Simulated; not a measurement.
# I_N (+2) in a 72-atom cell of GaN (P6_3mc), part 2 of 2

Aim: the structure, spin and electronic states of I_N in GaN (P6_3mc) with charge +2. The model is a cell of 72 host atoms with 1 N taken out and 1 I put in.

Plane-wave PAW DFT, r2SCAN; relaxation and single points of a defect supercell at fixed charge in a uniform background.

So far: The starting structure; Geometry, r2SCAN.

## Step 2: Geometry, r2SCAN (continued)

Level of this step: plane-wave PAW DFT, r2SCAN; relaxation of all atoms of a defect supercell at fixed charge in a uniform background; PAW set soft_1.

Relaxation path:

```
step  energy less that of the first step (eV)  largest force component (eV/Å)
   1                                   0.0000                         23.6017
   2                                 -11.8762                         10.6049
   3                                 -17.7898                          4.1538
   4                                 -19.3905                          1.3234
   5                                 -19.5733                          0.1683
   6                                 -19.5684                          0.4391
   7                                 -19.5787                          0.0788
   8                                 -19.5799                          0.0068
```

Relaxation step 6 was tried and not accepted.

The atoms that moved most (Å, from the sites as typed, ahead of the random displacement, the mean shift of all atoms taken out):

```
atom      dx      dy      dz  length
Ga33   0.005  -0.003  -0.730   0.730
Ga26  -0.005  -0.441   0.204   0.486
Ga58   0.380   0.225   0.204   0.486
Ga34  -0.381   0.220   0.205   0.485
Ga38  -0.080   0.047  -0.101   0.137
Ga62   0.076   0.048  -0.103   0.136
Ga30  -0.003  -0.089  -0.103   0.136
 I35   0.002  -0.001  -0.129   0.129
```

The largest force component ends at 0.0068 eV/Å, within the tolerance of 0.02 eV/Å. The energy fell by 19.58 eV, counted from the randomly displaced start.

Neighbours of I35 at the end:

```
atom  distance (Å)
Ga26         2.476
Ga58         2.476
Ga34         2.479
Ga33         2.555
 N36         3.189
 N60         3.194
 N28         3.194
 N59         3.219
 N27         3.219
 N67         3.223
  N3         3.223
 N11         3.228
 N43         3.228
```

## Step 3: Levels and charges at this geometry

The relaxed structure is kept and the sampling changed to a 2×2×2 shifted mesh. This run also reports how far each state near the gap is spread.

The sampling is now a 2×2×2 shifted mesh.

File qp2.point/input.yaml:

```yaml
crystal:
  checkpoint: "../qp2.relax.run"
  host: checkpoint
total_charge: 2
basis:
  ecutwfc: 500
  xc_grid: 2
hamiltonian:
  xc: r2scan
  pseudopotentials: { kind: paw, paw: { folder: soft_1 } }
kpoints:
  mp_grid: { grid: [2, 2, 2], shift: [0.5, 0.5, 0.5] }
scf:
  occupations: { method: fermi_dirac, width: 0.01 }
  max_iter: 60
output:
  forces: true
  eigenvalues: true
  charged_corrections:
    epsilon: [5.83, 5.83, 6.02]
    static_epsilon: [10.1, 10.1, 11.19]
    defect_position: [0.555556, 0.444444, 0.437947]
  eigenstates: { localisation: true }
  populations: true
  band_densities: [{ bands: [v1, v1] }, { bands: [c1, c1] }]
  write_density: true
  write_potential: true
  volumetric_format: npy
  elf: true
checkpoint:
  read: "../qp2.relax.run"
  write: "../qp2.point.run"
  compress: false
  write_wavefunctions: false
  write_every: 100000
```

On the command line:

```
$ dft run input.yaml --threads 4 --pin off --max-ram 15073MiB --backend cpu --events-out ev --progress --plain --runs-dir out
```

Numbers of over 12 decimals in the logs are rounded to 6 here.

Output:

```text
[...]
crystal.checkpoint: the structure is that of <dir>, a `relax` run, at its step 8: its result, under r2scan at a charge of 2 e; 72 atoms read, 0 with a starting moment; crystal.structure_sha256 for this input is
[...]
Crystal: 72 atoms, lattice volume = 818.845 Å³
Basis set: ecut = 500 eV, 20899 PW (Γ), exchange–correlation on 144×144×160 points (8 copies of the dense FFT grid, shifted against one another)
Bands: 401, of which v1, the nominal top of the filled ones, is band 329 counted from 1 (328 counted from 0)
Symmetry: 1 space group operations
[...]
k-points: 4 of 8 (time reversal used)
[...]
Stability of the state it starts from, as read at its close in the unpolarized treatment: not read negative (Ritz values of 1 − χ₀K, real part plus size of imaginary part, from 1.0 to 1.4, by its mixing steps under no symmetry)
[...]
SCF iter   7: F=-157510.329930 eV  HF=-157510.329930 eV  |F-HF|=3.99e-8  |Δ(HF+E_count)|=   5.54e-8  Δρ=3.46e-6  dr2=8.27e-8  dr2_τ=1.25e-8  ethr=1.52e-11  ⟨swp⟩=10.5  Hψ=12794  notcnv=0
SCF 1 converged in 7 iterations: F = -157510.329930 eV  dr2 = 8.27e-8
[...]
SCF converged after 7 iterations
Free energy (F): -157510.329930 eV
[...]
Internal energy: -157510.329930 eV  (E = F + TS)
E sigma→0 (E₀):  -157510.329930 eV
Fermi energy:    11.427918 eV
[...]
--- Forces (eV/Å), atoms counted from 1 ---
  atom   1  Ga    -0.01354598    -0.01567994     0.00961756
  atom   2  Ga     0.00903249    -0.01740541     0.00116674
  [... 8 atoms left out ...]
  atom  11  N      0.02752373     0.03256429     0.00152251
  [... 14 atoms left out ...]
  atom  26  Ga     0.01455944     0.00095939     0.01223690
  atom  27  N      0.00357672    -0.00920537     0.00147725
  [... 5 atoms left out ...]
  atom  33  Ga    -0.00040213     0.00402522    -0.00070203
  atom  34  Ga    -0.00389948    -0.00671224    -0.01277327
  atom  35  I     -0.03239550     0.01881981    -0.06361558
  [... 7 atoms left out ...]
  atom  43  N     -0.01079085    -0.03534984    -0.00112414
  [... 14 atoms left out ...]
  atom  58  Ga     0.00881503    -0.02202235     0.01293116
  atom  59  N      0.00935667     0.00672377     0.00258509
  [... 7 atoms left out ...]
  atom  67  N      0.03794576     0.00121490     0.02146210
  [... 5 atoms left out ...]
  max |Σ_I F_I| component: 4.98e-4 eV/Å
[...]
F Makov-Payne    = n/a  (the rows are of the electrons' constant alone; dft place-levels tells what screens the charge)
[...]
--- Band table (eV) ---
[...]
[... further k-points left out ...]
--- Löwdin populations: 72 sites ---
  site symbol       q [e]
     0     Ga     12.1266
     1     Ga     12.1195
  [... 8 atoms left out ...]
    10      N      5.8054
  [... 14 atoms left out ...]
    25     Ga     12.2857
    26      N      5.8058
  [... 5 atoms left out ...]
    32     Ga     12.2452
    33     Ga     12.2855
    34      I     16.3374
  [... 7 atoms left out ...]
    42      N      5.8055
  [... 14 atoms left out ...]
    57     Ga     12.2856
    58      N      5.8058
  [... 7 atoms left out ...]
    66      N      5.8056
  [... 5 atoms left out ...]
  spilling = 0.001758 (of n_electrons = 658.000000)
--- Band densities, each state counted as filled ---
  window                                       electrons  max residual (eV)  cut levels
  bands: [v1, v1]                               2.000000             2.2e-9           0
  bands: [c1, c1]                               2.000000             2.2e-4           0
```

Run time: 3.6 min. Hardware: 4 threads of Arm Neoverse V1, shared host; peak memory 7.3 GiB; 14 min of CPU time.

Under r2SCAN at a 2×2×2 shifted mesh the largest force component on this structure is 0.06 eV/Å.

From eigenstates.tsv, first k-point; energies on the run's zero. The participation number counts the atoms that a state is spread over, of 72; bands count from 0.

```
spin  band  energy (eV)  occupation  participation  largest share on  share
both   323        9.268        2.00           37.7               N36   0.05
both   324        9.274        2.00           41.6               N23   0.05
both   325        9.339        2.00           45.9               N60   0.04
both   326        9.353        2.00           44.8               N36   0.03
both   327        9.562        2.00           46.4               N19   0.03
both   328        9.613        2.00           46.5               N23   0.03
both   329       13.621        0.00           55.5              Ga34   0.04
both   330       14.125        0.00           33.4              Ga26   0.09
both   331       14.368        0.00           37.0              Ga34   0.10
both   332       14.534        0.00           41.7              Ga26   0.08
both   333       14.614        0.00           47.4              Ga58   0.07
```

Under r2SCAN at the first k-point of a 2×2×2 shifted mesh, the highest filled state is spread over 46 of 72 atoms, and the lowest empty one, 4.01 eV above it, is spread over 56 of 72 atoms.

Valence electrons by atom (Löwdin), nearest atoms first, with the excess over far atoms of the same element, which can also hold differences between inequivalent host sites (the log counts sites from 0):

```
atom  distance from the centre (Å)  electrons  excess
 I35                          0.13     16.337       -
Ga34                          2.43     12.286   0.155
Ga58                          2.43     12.286   0.155
Ga26                          2.43     12.286   0.155
Ga33                          2.68     12.245   0.114
 N67                          3.22      5.806  -0.002
 N43                          3.22      5.805  -0.003
 N59                          3.22      5.806  -0.002
```

Smooth density of the highest filled band in the ac plane at fractional y = 0.444, through the centre, with atoms of Ga and N and I within 0.45 Å of it.

Values in units of 1e-2 Å⁻³, 13 rows by 16 columns, each cell a mean:
```
0.2 0.2 1.8 2.8 2.6 0.4 0.1 0.6 2.5 2.2 0.7 0.1 0.3 2.5 2.6 2.0
0.1 0.1 0.5 0.4 0.6 0.2 0.0 0.2 0.4 0.3 0.2 0.0 0.1 0.5 0.4 0.6
0.0 0.0 0.0 0.3 0.1 0.0 0.0 0.0 0.1 0.1 0.0 0.0 0.0 0.1 0.3 0.0
0.3 0.3 0.1 0.5 0.1 0.2 0.3 0.1 0.2 0.3 0.1 0.3 0.2 0.1 0.5 0.1
0.2 0.3 0.1 0.0 0.0 0.1 0.2 0.1 0.0 0.0 0.1 0.2 0.1 0.0 0.0 0.1
0.0 0.0 0.0 0.0 0.0 0.0 0.0 0.0 0.0 0.0 0.0 0.0 0.0 0.0 0.0 0.0
0.1 0.1 0.6 0.5 0.7 0.2 0.1 0.3 0.1 0.0 0.3 0.1 0.1 0.8 0.5 0.6
0.1 0.1 1.1 1.6 1.4 0.2 0.1 0.5 0.5 0.4 0.4 0.1 0.1 1.4 1.6 1.3
0.0 0.0 0.0 0.0 0.0 0.0 0.0 0.1 0.1 0.0 0.1 0.0 0.0 0.0 0.0 0.1
0.2 0.2 0.1 0.8 0.3 0.1 0.1 0.1 0.0 0.0 0.0 0.1 0.1 0.2 0.9 0.1
0.5 0.6 0.2 0.1 0.1 0.3 0.5 0.2 0.5 0.6 0.2 0.4 0.4 0.1 0.1 0.1
0.1 0.1 0.0 0.0 0.0 0.1 0.1 0.1 0.0 0.0 0.0 0.1 0.1 0.0 0.0 0.0
0.1 0.0 0.2 0.1 0.1 0.1 0.0 0.1 0.1 0.1 0.1 0.0 0.1 0.2 0.1 0.1
```
Columns run along a (9.5 Å), rows up along c (10.4 Å). Atoms in or near the plane, at fractional coordinates: Ga at (0.22, 0.25), N at (0.22, 0.44), Ga at (0.22, 0.75), N at (0.22, 0.94), Ga at (0.56, 0.18), I at (0.56, 0.43), Ga at (0.56, 0.75), N at (0.56, 0.94), Ga at (0.89, 0.25), N at (0.89, 0.44), Ga at (0.89, 0.75), N at (0.89, 0.94).

Smooth density of the lowest empty band in the ac plane at fractional y = 0.444, through the centre, with atoms of Ga and N and I within 0.45 Å of it.

Ten even steps from '0' (-0.038 Å⁻³) to '9' (0.055 Å⁻³), each cell a mean:
```
444445544444446654444445554
444446654444458974444445654
444445544444445654444444544
444444444444444444444444444
444444444444555455444444444
444443344444552045444443344
444444444444454344444444444
444444444444445544444444444
444444444444444444444444444
444444444444444444444444444
444444444444444444444444444
444444444444444444444444444
444447864444444444444446764
444446764444444444444446654
444444444444444444444444444
444444444444444444444444444
444444444444444444444444444
444443344444444444444443344
444444344444444444444444344
444444444444443344444444444
444444444444444444444444444
444444444444445554444444444
444444444444444444444444444
444444444444444444444444444
```
Columns run along a (9.5 Å), rows up along c (10.4 Å). Atoms in or near the plane, at fractional coordinates: Ga at (0.22, 0.25), N at (0.22, 0.44), Ga at (0.22, 0.75), N at (0.22, 0.94), Ga at (0.56, 0.18), I at (0.56, 0.43), Ga at (0.56, 0.75), N at (0.56, 0.94), Ga at (0.89, 0.25), N at (0.89, 0.44), Ga at (0.89, 0.75), N at (0.89, 0.94).

Valence density in the ac plane at fractional y = 0.444, through the centre, with atoms of Ga and N and I within 0.45 Å of it. It is the smooth field of the valence electrons, not physical close to the nuclei.

Values in e/Å³, 13 rows by 16 columns, each cell a mean:
```
 0  0  1  3  2  0  0  1  3  3  1  0  0  2  3  1
 0  0  1  2  1  0  0  0  1  1  0  0  0  1  2  1
 0  0  1 10  2  0  0  0  5  6  0  0  0  2 10  1
 0  0  1 15  4  0  0  0  9 12  1  0  0  2 16  2
 0  0  0  0  0  0  0  0  0  0  0  0  0  0  0  0
 0  0  0  0  0  0  0  0  0  0  0  0  0  0  0  0
 0  0  1  2  1  0  0  1  3  3  1  0  0  1  2  1
 0  0  1  3  2  0  0  1  9 10  1  0  0  1  3  1
 0  0  0  1  1  0  0  0  1  1  0  0  0  0  1  0
 0  0  1 21  7  0  0  0  1  1  0  0  0  4 22  2
 0  0  0  3  1  0  0  1 12 16  1  0  0  1  3  1
 0  0  0  0  0  0  0  0  1  1  0  0  0  0  0  0
 0  0  0  1  0  0  0  0  1  1  0  0  0  0  1  0
```
Columns run along a (9.5 Å), rows up along c (10.4 Å). Atoms in or near the plane, at fractional coordinates: Ga at (0.22, 0.25), N at (0.22, 0.44), Ga at (0.22, 0.75), N at (0.22, 0.94), Ga at (0.56, 0.18), I at (0.56, 0.43), Ga at (0.56, 0.75), N at (0.56, 0.94), Ga at (0.89, 0.25), N at (0.89, 0.44), Ga at (0.89, 0.75), N at (0.89, 0.94).

From the caveats of place-levels on the r2SCAN run of this state at a 2×2×2 shifted mesh, each cut to its opening words:

- charge +2: it parts from the run at its places by a charge that spreads by about 3 Å along one vector (1.4 Å or more is wide), by its potential at epsilon [5.83, 5.83, [...]
- charge +2: its displacements don't fall off away from the defect: farther atoms stand 0.033 Å off the host's places

## Step 4: Summary of results

```
charge                                                                 : +2
total moment                                                           : none, the run has no spin polarisation
energy gained in the first finished relaxation of this state as set up : 19.58 eV, from the randomly displaced start
largest displacement from the ideal sites                              : 0.73 Å
neighbours of I35                                                      : Ga 2.48, Ga 2.48, Ga 2.48, Ga 2.55, N 3.19, N 3.19, N 3.19, N 3.22, N 3.22, N 3.22, N 3.22, N 3.23, N 3.23 Å
move of I35 off its site                                               : 0.13 Å
highest filled state at the first k-point                              : spread over 46 of 72 atoms
lowest empty state at the first k-point                                : 4.01 eV above it, spread over 56 of 72 atoms
```

In words: At charge +2 the cell relaxes by 19.58 eV from its start (a figure that depends in part on that start) in its first finished relaxation; after the last one (r2SCAN) atoms stand up to 0.73 Å from the ideal sites; at the first k-point the highest filled state is spread over 46 of 72 atoms and the lowest empty one lies 4.01 eV above it. place-levels (r2SCAN) holds charge +2 at 0 μB, and puts (+2/+1) at 2.79 eV above the valence top, with a gap of 2.35 eV. The energy fell by 19.580 eV from the randomly displaced start; against the sites as typed, Ga33 ends farthest off, by 0.73 Å, once the mean shift is taken out. Against a neutral run at the same places, place-levels reads the difference in charge as wide (2.98 Å where it is widest against the cell, wide from 1.43 Å); the carrier so read can be that of either run. What this leaves open: r2SCAN makes the gap too small and tends to spread out bound carriers; spin–orbit coupling, which can matter with heavy atoms, is left out.

[Logs are printed without paths, hosts, clocks, repeated set-up lines and the standing remarks that a program may print on its own settings, such as how far it seeks lower states.]

[Hosts, paths, dates, database ids (printed as entryN), source tags and the programs' standing remarks are cut or masked in the printed files.]

[A defect's name tells the site on which it was built; relaxed atoms can leave that site.]

[For some hosts the program warned that the k-mesh of the response run may be too coarse for force constants and the static dielectric constant; such warnings are not shown here.]
